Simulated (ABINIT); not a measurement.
LiF (P6_3mc), treated twice.

```xyz
4
Lattice="3.0609 0.0000 0.0000 -1.5305 2.6509 0.0000 0.0000 0.0000 4.8073" Properties=species:S:1:pos:R:3 pbc="T T T"
Li    0.0000    1.7672    1.8323
Li    1.5305    0.8836    4.2360
F     0.0000    1.7672    4.7777
F     1.5305    0.8836    2.3741
```

The cell and positions are those that the Materials Project relaxed with its own functionals (PBE, PBE+U or r2SCAN), kept fixed. This is not the form that LiF usually takes at ambient conditions.

The first (ABINIT, G0W0 on LDA, norm-conserving files, 3×3×2 mesh, 26 bands, screening to 87.1 eV, Godby-Needs plasmon pole) moved the gap on the mesh from 7.63 eV to 12.58 eV.

Q: What gap does the second give (ABINIT, QSGW on LDA, norm-conserving files, 3×3×2 mesh, 26 bands, screening to 87.1 eV, Godby-Needs plasmon pole, carried to self-consistency)?

14.47 eV, that is +1.89 eV from the first. Updating levels and orbitals weakens the screening, and without vertex terms the gap overshoots.

The 3×3×2 mesh is coarse for this cell, which bears on the long-range parts of exchange and screening.

In the updated screening the q = 0 part is built from Kohn-Sham bands under a rigid shift, the other q from the quasiparticle levels.

Measured cost of this study's runs, whether or not they are used above (ABINIT, LDA, LiF, 4 atoms, k-mesh 3×3×2, cutoff 36 Ha, 26 bands, screening cutoff 3.2 Ha, plasmon pole), on shared hosts:

| run | hardware | runs | wall time |
| --- | --- | --- | --- |
| G0W0 self-energy | 4 MPI ranks of Intel Xeon Platinum 8375C at 2.90GHz (Ice Lake) | 1 | 2.2 s |
| QSGW self-energy, one cycle | 4 MPI ranks of Arm Neoverse V1 | 8 | 9.5 to 9.6 s each |
| QSGW self-energy, one cycle | 4 MPI ranks of Intel Xeon Platinum 8375C at 2.90GHz (Ice Lake) | 5 | 9.4 to 10 s each |
| screening, one cycle | 4 MPI ranks of Arm Neoverse V1 | 13 | 2.2 to 2.3 s each |
| screening, one cycle | 4 MPI ranks of Intel Xeon Platinum 8375C at 2.90GHz (Ice Lake) | 4 | 2.5 s each |

Each time is that of one step. Some steps read the files of earlier runs, which need not all be listed here.

[Paths, hosts, dates, memory and timing lines, banners, echoed tables and standing remarks are left out of the program output.]

[Logs are printed without paths, hosts, clocks, repeated set-up lines and the standing remarks that a program may print on its own settings, such as how far it seeks lower states.]

[Runs of the session that timed out or met a known fault of the program may be left out.]

[Hosts, paths, dates, database ids (printed as entryN), source tags and the programs' standing remarks are cut or masked in the printed files.]

[G0W0 gaps are taken among the corrected bands and points alone; a level outside them can change the order at an edge.]

[Where the unnamed code stands beside ABINIT at settings called matched, ABINIT's density can come from a denser mesh and the files from another edition; pairs whose starting gaps differed by over 0.03 eV were left out, so agreement reads better than it is.]
